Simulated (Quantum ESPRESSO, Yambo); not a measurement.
A series of runs on WSe2 (P6_3/mmc).

The database entry behind the starting cell differs from later determinations by our own check (a about 0.2 % long), so it need not match the best structure at ambient conditions.

```
W Se
1.0
     3.29000    0.00000    0.00000
    -1.64500    2.84922    0.00000
     0.00000    0.00000   12.97000
W Se
2 4
Direct
  0.33333 0.66667 0.25000
  0.66667 0.33333 0.75000
  0.33333 0.66667 0.62100
  0.66667 0.33333 0.12100
  0.33333 0.66667 0.87900
  0.66667 0.33333 0.37900
```

The cell and positions come from the Crystallography Open Database and are kept as given unless a step says otherwise. Spin-orbit coupling is left out unless a run names it.

G0W0 on PBE (6×6×1 mesh, Godby-Needs plasmon pole) with the bands raised and the other setting held. Program: Yambo 5.3.0.

| run | 1000 / bands | G0W0 gap (eV) |
| --- | --- | --- |
| 321 bands, screening to 115.6 eV | 3.115 | 1.215 |
| 230 bands, screening to 115.6 eV | 4.348 | 1.203 |
| 107 bands, screening to 115.6 eV | 9.346 | 1.191 |
| 83 bands, screening to 115.6 eV | 12.05 | 1.237 |

**Question.** Fit the values against 1000 / bands by a straight line and predict the withheld run, 153 bands, screening to 115.6 eV (1000 / bands = 6.536). How good is the prediction?

Least squares: the means are x = 7.214 and y = 1.212 eV; Σ(x − x̄)(y − ȳ) = 0.08977 and Σ(x − x̄)² = 52.93, so the slope is 0.001696.

G0W0: 1.199 +0.00170 x eV, with an r.m.s. residual of 0.016 eV. It predicts 1.211 eV; the run gave 1.186 eV, a miss of −0.025 eV, 49 % of the range of the series. The form is too simple for this series: the cheapest rung is not yet where the law holds.

With all rows in place the slope between neighbours lies between -0.01004 and +0.01708, so the series is no line and its intercept is not to be trusted.

Bands and cutoff are coupled, so one setting never gives the basis limit.

Limits: not at the basis limit; no spin-orbit coupling; coarse k mesh.

Wall times in the study that this comes from, which may hold more runs than are used here (PBE, WSe2, 6 atoms, cutoff 104 Ry), on shared hosts:

| program | run | k-mesh | bands | hardware | wall time |
| --- | --- | --- | --- | --- | --- |
| Quantum ESPRESSO's pw.x | SCF | 6×6×2 | – | 8 MPI ranks of AMD EPYC 7R43 (Zen 3) | 54 s |
| Quantum ESPRESSO's pw.x | states at fixed density | 6×6×1 | 424 | 8 MPI ranks of AMD EPYC 7R43 (Zen 3) | 1.8 min |

Each time is that of one step. Some steps read the files of earlier runs, which need not all be listed here.

[Paths, hosts, dates, memory and timing lines, banners, echoed tables and standing remarks are left out of the program output.]

[Logs are printed without paths, hosts, clocks, repeated set-up lines and the standing remarks that a program may print on its own settings, such as how far it seeks lower states.]

[Runs of the session that timed out or met a known fault of the program may be left out.]

[Hosts, paths, dates, database ids (printed as entryN), source tags and the programs' standing remarks are cut or masked in the printed files.]

[This study's Quantum ESPRESSO runs used version 7.5.]
